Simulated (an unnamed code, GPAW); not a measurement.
# Bands by layer and vacuum level of the (100) face of wurtzite AlN (16-atom slab), part 2 of 4

Aim: the bands that angle-resolved photoemission would see on the (100) face of wurtzite AlN (16-atom slab), and the vacuum level.

The unnamed code and GPAW 26.7.0; DFT, PBE, plane-wave PAW, default files, scalar-relativistic (the session's first sound run).

So far, gap on the k-mesh (eV): step 2 (the crystal that the slab is cut from) 4.21.

## (4) Layer-resolved bands, DOS and potential

This is the main run. States are solved along the surface zone's path and weighed by where they lie along the normal, since photoemission sees the top layers.

input.yaml reads:

```yaml
crystal:
  lattice:
    - [3.113, 0.0, 0.0]
    - [0.0, 4.981, 0.0]
    - [0.0, 0.0, 21.98645694]
  atoms:
    - { symbol: Al, position: [1.0, 0.4777071833, 0.6950714688] }
    - { symbol: "N", position: [1.0, 0.1245551634, 0.7042818268] }
    - { symbol: Al, position: [0.5, 0.0101446415, 0.6680456977] }
    - { symbol: "N", position: [0.5, 0.6270852075, 0.6654998906] }
    - { symbol: "N", position: [0.5, 0.12, 0.581745385] }
    - { symbol: Al, position: [0.5, 0.5, 0.581745385] }
    - { symbol: Al, position: [1.0, 0.0, 0.540872693] }
    - { symbol: "N", position: [1.0, 0.62, 0.540872693] }
    - { symbol: Al, position: [1.0, 0.5, 0.459127307] }
    - { symbol: "N", position: [1.0, 0.12, 0.459127307] }
    - { symbol: Al, position: [0.5, 0.0, 0.418254615] }
    - { symbol: "N", position: [0.5, 0.62, 0.418254615] }
    - { symbol: Al, position: [0.5, 0.5101446415, 0.3319543023] }
    - { symbol: "N", position: [0.5, 0.1270852075, 0.3345001094] }
    - { symbol: "N", position: [1.0, 0.6245551634, 0.2957181732] }
    - { symbol: Al, position: [1.0, -0.0222928167, 0.3049285312] }
kpoints:
  mp_grid: { grid: [8, 6, 1] }
scf:
  occupations: { method: fermi_dirac, width: 0.02 }
  n_extra_bands: 13
hamiltonian:
  xc: pbe
  pseudopotentials: { kind: paw }
output:
  forces: true
  write_potential: true
  volumetric_format: []
  dos:
    projected: true
    de: 0.05
    e_range: [-30, 12]
    method: { smearing: { sigma: 0.12, scheme: gaussian } }
  eigenstates:
    kpoints:
      - [0.5, 0.0, 0.0]
      - [0.45833333, 0.0, 0.0]
      - [0.41666667, 0.0, 0.0]
      - [0.375, 0.0, 0.0]
      - [0.33333333, 0.0, 0.0]
      - [0.29166667, 0.0, 0.0]
      # [... 28 more points ...]
      - [0.5, 0.16666667, 0.0]
      - [0.5, 0.08333333, 0.0]
    e_range: [-8.0, 6.0]
    unfold:
      supercell_matrix: [[1, 0, 0], [0, 1, 0], [0, 0, 1]]
      layers:
        axis: 3
        edges: [0.113788, 0.376377, 0.420612, 0.579388, 0.624894, 0.886211]
```

The run is started by

```
$ dft run input.yaml --threads 8 --pin off --max-ram 24576MiB --backend cpu --events-out ev --progress --plain --runs-dir out
```

Numbers of over 12 decimals in the logs are rounded to 6 here.

What it wrote:

```text
[...]
Crystal: 16 atoms, lattice volume = 340.919 Å³
Basis set: ecut = 420 eV, 6683 PW (Γ), exchange–correlation on 48×72×300 points (8 copies of the dense FFT grid, shifted against one another)
Bands: 45, of which v1, the nominal top of the filled ones, is band 32 counted from 1 (31 counted from 0)
Symmetry: 4 space group operations
[...]
k-points: 20 of 48 (time reversal used)
[...]
SCF iter   1: F=—  HF=-7389.775361 eV  |F-HF|=—  |Δ(HF+E_count)|=         —  Δρ=1.32e-3  dr2=1.34e-2  ethr=1.77e-3  ⟨swp⟩=12.3  Hψ=6048  notcnv=0  defer=43
[...]
SCF iter   8: F=-7389.775743 eV  HF=-7389.775743 eV  |F-HF|=6.05e-9  |Δ(HF+E_count)|=   6.01e-8  Δρ=1.89e-6  dr2=1.13e-8  ethr=1.56e-10  ⟨swp⟩=25.1  Hψ=8973  notcnv=0
SCF 1 converged in 8 iterations: F = -7389.775743 eV  dr2 = 1.13e-8
[...]
SCF converged after 8 iterations
Free energy (F): -7389.775743 eV
[...]
Internal energy: -7389.775743 eV  (E = F + TS)
E sigma→0 (E₀):  -7389.775743 eV
Fermi energy:    2.119710 eV
[...]
--- Forces (eV/Å), atoms counted from 1 ---
  atom   1  Al    -0.00000000     0.00120582    -0.00927097
  atom   2  N      0.00000000    -0.00236762     0.00946437
  atom   3  Al     0.00000000     0.00187178    -0.02314852
  atom   4  N     -0.00000000     0.00416256     0.01562280
  atom   5  N     -0.00000000    -0.14243057     0.11328351
  atom   6  Al    -0.00000000    -0.02109434    -0.39660506
  atom   7  Al     0.00000000     0.27741525     0.37738930
  atom   8  N      0.00000000    -0.11872352     0.39466929
  atom   9  Al     0.00000000     0.27741525    -0.37738930
  atom  10  N      0.00000000    -0.11872352    -0.39466929
  atom  11  Al    -0.00000000    -0.02109434     0.39660506
  atom  12  N     -0.00000000    -0.14243057    -0.11328351
  atom  13  Al     0.00000000     0.00187178     0.02314852
  atom  14  N     -0.00000000     0.00416256    -0.01562280
  atom  15  N      0.00000000    -0.00236762    -0.00946437
  atom  16  Al    -0.00000000     0.00120582     0.00927097
  max |Σ_I F_I| component: 7.87e-5 eV/Å
--- Band table (eV; the first three rows and the last of 20) ---
  k-point 0: bands = [... 28 lower, 0.4843, 0.5722, 0.6048, 0.7215, 3.4001, 3.7158, 5.7036, 6.1466, ... 9 higher]
  k-point 1: bands = [... 28 lower, 0.4405, 0.5282, 0.5380, 0.6671, 3.6875, 3.8732, 5.8514, 5.8607, ... 9 higher]
  k-point 2: bands = [... 28 lower, 0.3571, 0.4244, 0.5218, 0.6335, 4.0233, 4.0792, 5.6487, 6.0035, ... 9 higher]
  k-point 19: bands = [... 28 lower, -0.3383, -0.3383, 0.7785, 0.7785, 4.7369, 4.7369, 6.1468, 6.1468, ... 9 higher]
```

Elapsed: 17 s, on 8 threads of Arm Neoverse V2, shared host; peak memory 1.3 GiB; 2.2 min of CPU time.

This step gave:

```
free energy                                    : -7389.7757 eV
Fermi energy                                   : 2.120 eV
share of occupied states in no projected shell : 0.0083 of the occupied states in the window
```

A(k,E), total over k along the path and E. Zero: valence-band maximum.

Values in eV⁻¹, 12 rows by 16 columns, each cell a mean:
```
3.3 2.9 2.5 3.2 3.6 3.6 3.7 4.5 4.6 4.1 4.2 3.4 3.2 3.9 4.6 3.7
1.8 1.7 1.7 1.6 2.3 2.8 2.8 1.8 1.7 1.1 0.7 1.7 2.8 2.7 1.5 1.8
2.0 1.7 1.6 0.7 0.1 0.1 0.2 0.3 0.4 1.5 1.5 1.9 2.0 2.0 1.7 1.8
0.1 0.1 0.1 1.2 1.6 1.8 1.9 1.6 1.6 0.5 0.1 0.1 0.1 0.1 0.1 0.1
0.0 0.0 0.0 0.1 0.1 0.1 0.1 0.1 0.1 0.1 0.0 0.0 0.0 0.0 0.0 0.0
0.1 0.1 0.2 0.2 0.2 0.2 0.2 0.2 0.2 0.2 0.2 0.2 0.2 0.2 0.2 0.1
2.0 2.1 3.6 4.7 6.4 7.4 6.3 4.5 3.7 2.8 2.0 2.3 2.0 1.8 1.9 1.9
4.8 5.1 4.1 5.4 4.7 4.0 4.7 6.9 7.7 8.3 7.9 7.7 8.7 8.0 6.6 5.1
3.8 3.8 4.6 3.2 3.3 3.5 3.7 4.6 2.6 4.0 2.5 2.1 3.0 4.1 4.2 3.5
5.9 5.1 5.0 4.3 2.6 2.0 2.2 1.8 3.2 3.7 3.5 2.1 1.1 0.5 1.7 5.3
2.6 4.5 4.3 3.2 2.4 1.9 2.8 2.7 2.3 2.6 5.0 5.0 3.2 3.3 4.0 2.6
2.1 0.7 0.5 1.3 2.2 2.4 1.7 1.3 1.8 1.2 0.3 1.8 4.2 4.0 2.9 2.4
```
Columns: k along the path (Å⁻¹) from 0 to 3.28 (not evenly spaced); rows upwards: E (eV) from -6.37 to 6.66.

A(k,E), top over k along the path and E. Zero: valence-band maximum.

Ten even steps from '_' (0.01 eV⁻¹) to '@' (2.84 eV⁻¹), each cell a mean:
```
--..::--..::----::::::------::::--====++++++==------------++++++**==------
==--::::..____....----::::----==------::..::--::::........::..----====--==
..................::::::------::....::::....______..::------==::..______..
__________________________________________________________________________
++++++====--__________________________________..::==++++========----====++
__________..--++==..__________--====++++==++++--..________________________
__________________::--========::__________________________________________
__________________________________________________________________________
__________________________________________________________________________
__________________________________________________________________________
__________________________________________________________________________
========++==========++##%%%%%%****++**======------================++======
________..::--==++%%%%++++**++++++--------==::....::::::........__________
..::--==++++==++==--::::::..::::::++==++**##@@@@%%**++++##@@@@##%%##--::..
**++++--::::--==::::::..::------++**##++--::::....::====------++--::++****
..::--::::----......==++++======++--__..==++--------::--::....::--==......
::....::--------====..::....::::__::::--::..::::..____..::----::::::++::::
****##++==::--++--................::::::::++++--..::::..______________==**
--============----::::........__..------------++**::..____________::==----
____..::====--::......::::..::====..________..::--##==++----====++--::..__
------::______..::::::::::::::..__..............____--==**--::--==--==----
__________________________________________________________==----::________
```
Columns: k along the path (Å⁻¹) from 0 to 3.28 (not evenly spaced); rows upwards: E (eV) from -6.37 to 6.66.

A(k,E), middle over k along the path and E. Zero: valence-band maximum.

Ten even steps from '0' (0.0 eV⁻¹) to '9' (4.9 eV⁻¹), each cell a mean:
```
1023122211121110013232355411123221111
3321100001211112232111111134210222223
1110111112212231112110000011233221221
0000000000000000000000000000000000000
0000000000000000000000000000000000000
0000000000000000000000000000000000000
0000000000000000000000000000000000000
0000000000000000000000000000000000000
0000000000000000000000000000000000000
0000000000000000000000000000000000000
0000000000000000000000000000000000000
0000000111223221111111000000000000000
0001334434544555323211111111110100000
3344222245444445799999987544798566533
5533223543322332445444433456432443355
1243343121222222420024221212233433111
2101244312111022011110332001221122622
4443321343333220112223221221000000044
3554333211000010021112223210000001233
0013432211011012300000123434221234210
3221001121121132123322120135676652223
0000000001111100000000000000010110000
```
Columns: k along the path (Å⁻¹) from 0 to 3.28 (not evenly spaced); rows upwards: E (eV) from -6.37 to 6.66.

Peaks of A(k,E) at the labelled points: for each region the eleven nearest the zero at most, each over 6 % of that point's highest, and the highest may be left out; weight and spread sum the levels within three half widths or 0.3 eV, so near peaks share levels. Peaks of the spectral function, the first 40 of 132 rows:

| point | weight on | E (eV) | A (1/eV) | weight near the peak | rms spread of levels (eV) |
| --- | --- | --- | --- | --- | --- |
| X | total | -3.95 | 9.055 | 6 | 0.156 |
| X | total | -3.75 | 15.21 | 4 | 0.085 |
| X | total | -3.31 | 6.972 | 1 | 0 |
| X | total | -2.97 | 7.004 | 2 | 0.106 |
| X | total | -2.77 | 6.978 | 2 | 0.106 |
| X | total | -2.11 | 14.6 | 5 | 0.142 |
| X | total | -1.85 | 11.01 | 5 | 0.204 |
| X | total | -1.55 | 9.366 | 3 | 0.144 |
| X | total | -1.51 | 9.264 | 2 | 0.035 |
| X | total | -1.03 | 6.562 | 1 | 0 |
| X | total | -0.19 | 11.17 | 2 | 0.019 |
| X | top | -3.95 | 3.045 | 1.524 | 0.142 |
| X | top | -3.79 | 3.355 | 1.478 | 0.138 |
| X | top | -3.73 | 3.437 | 1.12 | 0.094 |
| X | top | -3.31 | 2.126 | 0.314 | 0 |
| X | top | -2.97 | 0.701 | 0.346 | 0.089 |
| X | top | -2.77 | 1.795 | 0.346 | 0.089 |
| X | top | -2.11 | 4.667 | 1.297 | 0.125 |
| X | top | -1.85 | 1.828 | 1.023 | 0.16 |
| X | top | -1.49 | 1.578 | 0.274 | 0.029 |
| X | top | -1.03 | 1.286 | 0.194 | 0 |
| X | top | -0.19 | 5.084 | 0.913 | 0.019 |
| X | middle | -3.93 | 1.761 | 2.016 | 0.165 |
| X | middle | -3.75 | 7.222 | 1.338 | 0.056 |
| X | middle | -3.31 | 1.337 | 0.168 | 0 |
| X | middle | -2.97 | 4.639 | 1.029 | 0.099 |
| X | middle | -2.77 | 2.387 | 1.029 | 0.099 |
| X | middle | -2.13 | 3.614 | 1.05 | 0.129 |
| X | middle | -1.83 | 5.553 | 2.089 | 0.2 |
| X | middle | -1.55 | 5.106 | 1.61 | 0.142 |
| X | middle | -1.03 | 2.462 | 0.376 | 0 |
| X | middle | -0.21 | 0.656 | 0.113 | 0.019 |
| X | middle | 4.09 | 0.619 | 0.097 | 0.006 |
| Γ | total | -1.83 | 7.101 | 2 | 0.106 |
| Γ | total | -1.61 | 7.237 | 3 | 0.177 |
| Γ | total | -1.39 | 7.905 | 3 | 0.143 |
| Γ | total | -1.27 | 7.801 | 2 | 0.062 |
| Γ | total | -0.89 | 8.43 | 3 | 0.069 |
| Γ | total | -0.77 | 11.73 | 4 | 0.115 |
| Γ | total | -0.59 | 8.544 | 5 | 0.184 |

The DOS has structure finer than the step of the table below, so its rows give means over 1 eV, whole bins alone (the curve runs from -17.1 to 7.11 eV). Peaks (eV: height): total -2.6: 11.1, -1.1: 15.1, -0.1: 14.6, 6.4: 10.9; N 2p -4.8: 6.54, -2.6: 8.48, -1.1: 13.3, -0.1: 12.6; Al 3p -12.2: 2.30, 3.9: 3.80, 5.5: 3.47, 6.4: 4.84; N 2s -12.8: 5.30, -12.2: 6.40, 6.4: 1.39; Al 3s -14.8: 0.700, -4.8: 1.40, 3.9: 0.765, 5.6: 0.692.

The DOS by E, zero at the valence-band maximum; means over each step; values in states/eV/cell:

| E (eV) | total | N 2p | Al 3p | N 2s | Al 3s |
| --- | --- | --- | --- | --- | --- |
| -16 | 0.00164 | 0 | 1.1e-4 | 8.2e-4 | 7.0e-4 |
| -15 | 1.82 | 0.0173 | 0.437 | 0.940 | 0.425 |
| -14 | 4.79 | 0.0422 | 1.33 | 2.89 | 0.511 |
| -13 | 6.02 | 0.0455 | 1.54 | 4.05 | 0.360 |
| -12 | 3.37 | 0.0506 | 0.812 | 2.31 | 0.179 |
| -11 | 0 | 0 | 0 | 0 | 0 |
| -10 | 0 | 0 | 0 | 0 | 0 |
| -9 | 0 | 0 | 0 | 0 | 0 |
| -8 | 0 | 0 | 0 | 0 | 0 |
| -7 | 0 | 0 | 0 | 0 | 0 |
| -6 | 1.98 | 1.23 | 0.375 | 0.0487 | 0.321 |
| -5 | 8.33 | 5.36 | 1.36 | 0.340 | 1.22 |
| -4 | 5.36 | 3.64 | 0.804 | 0.279 | 0.586 |
| -3 | 7.34 | 5.42 | 1.21 | 0.192 | 0.444 |
| -2 | 9.62 | 7.76 | 1.30 | 0.138 | 0.305 |
| -1 | 10.7 | 9.37 | 0.999 | 0.0595 | 0.151 |
| 0 | 4.65 | 4.05 | 0.401 | 0.0797 | 0.0307 |
| 1 | 0 | 0 | 0 | 0 | 0 |
| 2 | 0.00577 | 3.9e-4 | 0.00127 | 0.00137 | 0.00243 |
| 3 | 1.39 | 0.242 | 0.650 | 0.141 | 0.291 |
| 4 | 2.60 | 0.318 | 1.67 | 0.144 | 0.370 |
| 5 | 3.03 | 0.452 | 1.47 | 0.412 | 0.208 |
| 6 | 7.16 | 0.864 | 2.99 | 0.940 | 0.487 |

This run's widths, added to any smearing of the DOS itself: Gaussian 0.2 eV, Lorentzian 0.1 eV plus 0.08 an eV of depth. The intensity by binding energy, zero at the valence-band maximum; values in % of the maximum within 13 eV:

| binding energy (eV) | 21.2 eV | 60 eV | 600 eV | 1486.7 eV | 8047.8 eV |
| --- | --- | --- | --- | --- | --- |
| -1.0 | 1.87 | 2.03 | 1.36 | 0.980 | 0.833 |
| -0.5 | 4.19 | 4.59 | 2.53 | 1.64 | 1.22 |
| 0.0 | 67.4 | 76.5 | 33.3 | 18.3 | 9.84 |
| 0.5 | 38.6 | 40.1 | 17.4 | 8.99 | 4.39 |
| 1.0 | 95.5 | 96.0 | 43.7 | 22.8 | 11.5 |
| 1.5 | 83.3 | 83.5 | 42.0 | 24.1 | 15.5 |
| 2.0 | 65.5 | 65.9 | 37.2 | 23.5 | 17.8 |
| 2.5 | 59.7 | 60.5 | 37.3 | 25.2 | 21.0 |
| 3.0 | 43.5 | 45.0 | 30.6 | 22.4 | 20.8 |
| 3.5 | 38.1 | 40.1 | 31.4 | 25.1 | 25.6 |
| 4.0 | 33.0 | 35.4 | 31.0 | 26.3 | 28.5 |
| 4.5 | 39.4 | 42.8 | 39.6 | 35.0 | 39.8 |
| 5.0 | 41.0 | 43.7 | 41.1 | 36.9 | 43.4 |
| 5.5 | 30.4 | 32.1 | 30.6 | 27.6 | 33.0 |
| 6.0 | 11.8 | 12.7 | 12.6 | 11.5 | 13.6 |
| 6.5 | 4.22 | 4.74 | 5.41 | 4.96 | 5.62 |
| 7.0 | 2.22 | 2.69 | 3.74 | 3.49 | 3.79 |
| 7.5 | 1.43 | 1.93 | 3.31 | 3.14 | 3.32 |
| 8.0 | 1.02 | 1.58 | 3.35 | 3.22 | 3.35 |
| 8.5 | 0.770 | 1.44 | 3.70 | 3.60 | 3.69 |
| 9.0 | 0.607 | 1.44 | 4.35 | 4.27 | 4.34 |
| 9.5 | 0.493 | 1.58 | 5.44 | 5.37 | 5.42 |
| 10.0 | 0.410 | 1.89 | 7.23 | 7.16 | 7.21 |
| 10.5 | 0.346 | 2.53 | 10.4 | 10.3 | 10.3 |
| 11.0 | 0.297 | 3.87 | 16.6 | 16.5 | 16.5 |
| 11.5 | - | 7.13 | 31.3 | 31.0 | 30.9 |
| 12.0 | - | 14.7 | 65.3 | 64.7 | 64.2 |
| 12.5 | - | 20.4 | 94.9 | 94.4 | 93.9 |
| 13.0 | - | 20.1 | 99.5 | 99.7 | 99.8 |
| 13.5 | - | 18.2 | 91.5 | 92.1 | 93.1 |
| 14.0 | - | 15.6 | 76.9 | 77.7 | 79.5 |
| 14.5 | - | 11.7 | 57.4 | 58.4 | 60.8 |
| 15.0 | - | 7.74 | 38.0 | 38.9 | 41.2 |
| 15.5 | - | 4.49 | 22.0 | 22.6 | 24.0 |
| 16.0 | - | 2.65 | 12.8 | 13.1 | 13.8 |
| 16.5 | - | 1.74 | 8.24 | 8.39 | 8.78 |
| 17.0 | - | 1.25 | 5.80 | 5.89 | 6.13 |

Maxima picked by a test of local sharpness, so broad peaks and shoulders can be missing; peaks within 0.45 eV of a curve's cut are left out. Valence peaks, by row:

| photon energy (eV) | binding energy (eV) | height (% of the maximum within 13 eV) | main shell | its share (%) |
| --- | --- | --- | --- | --- |
| 21.2 | 4.82 | 42.47 | N 2p | 98.41 |
| 21.2 | 1.12 | 100 | N 2p | 99.67 |
| 21.2 | 0.06973 | 78.2 | N 2p | 99.74 |
| 60 | 12.67 | 20.65 | N 2s | 88.65 |
| 60 | 4.77 | 45.72 | N 2p | 88.89 |
| 60 | 1.12 | 100 | N 2p | 97.5 |
| 60 | 0.06973 | 88.68 | N 2p | 96.97 |
| 600 | 12.87 | 100 | N 2s | 92.35 |
| 600 | 4.77 | 42.82 | N 2p | 35.99 |
| 600 | 3.32 | 32.54 | N 2p | 46.34 |
| 600 | 2.52 | 37.37 | N 2p | 58.48 |
| 600 | 1.17 | 46.65 | N 2p | 78.27 |
| 600 | 0.06973 | 38.5 | N 2p | 73.74 |
| 1487 | 12.92 | 100 | N 2s | 91.95 |
| 1487 | 4.82 | 38.22 | Al 3s | 49.13 |
| 1487 | 3.37 | 25.42 | Al 3s | 37.59 |
| 1487 | 2.57 | 25.31 | N 2p | 35.22 |
| 1487 | 1.22 | 25 | N 2p | 59.23 |
| 1487 | 0.06973 | 21.03 | N 2p | 55.07 |
| 8048 | 12.92 | 100 | N 2s | 89.54 |
| 8048 | 4.82 | 44.42 | Al 3s | 72.08 |
| 8048 | 2.57 | 21.41 | Al 3s | 60.86 |
| 8048 | 0.06973 | 11.21 | N 2s | 52.68 |

The planar mean, electrostatic potential oscillates, so the rows of the table below give means over windows of 1 Å about each position, cut where the curve ends. Its maxima inside the range that stand out by 2 % of the span (Å: eV): 8.2: 0.838, 11.0: 0.581, 13.8: 0.838. Its minima: 7.0: -8.20, 9.7: -7.35, 12.3: -7.35, 15.0: -8.20.

From the valence-band maximum. The planar mean, electrostatic potential by z; means over each step:

z (Å), planar mean, electrostatic potential (eV) and a bar from the least value:
```
        0       5.59 ##############################
        1       5.59 ##############################
        2       5.59 ##############################
        3       5.59 ##############################
        4       5.56 ##############################
        5       5.11 #############################
        6      -0.68 ################
        7      -7.67 
        8      -1.56 ##############
        9      -4.41 #######
       10      -6.10 ####
       11      -0.83 ###############
       12      -6.16 ###
       13      -4.31 ########
       14      -1.65 ##############
       15      -7.68 
       16      -0.54 ################
       17       5.13 #############################
       18       5.56 ##############################
       19       5.59 ##############################
       20       5.59 ##############################
       21       5.59 ##############################
```

[end of part 2 of 4]

[Logs are printed without paths, hosts, clocks, repeated set-up lines and the standing remarks that a program may print on its own settings, such as how far it seeks lower states.]

[Hosts, paths, dates, database ids (printed as entryN), source tags and the programs' standing remarks are cut or masked in the printed files.]

[Maps of the electrostatic potential energy from the unnamed code leave out the sawtooth potential of an applied field or a dipole correction, so their vacuum need not be flat; work functions include it.]
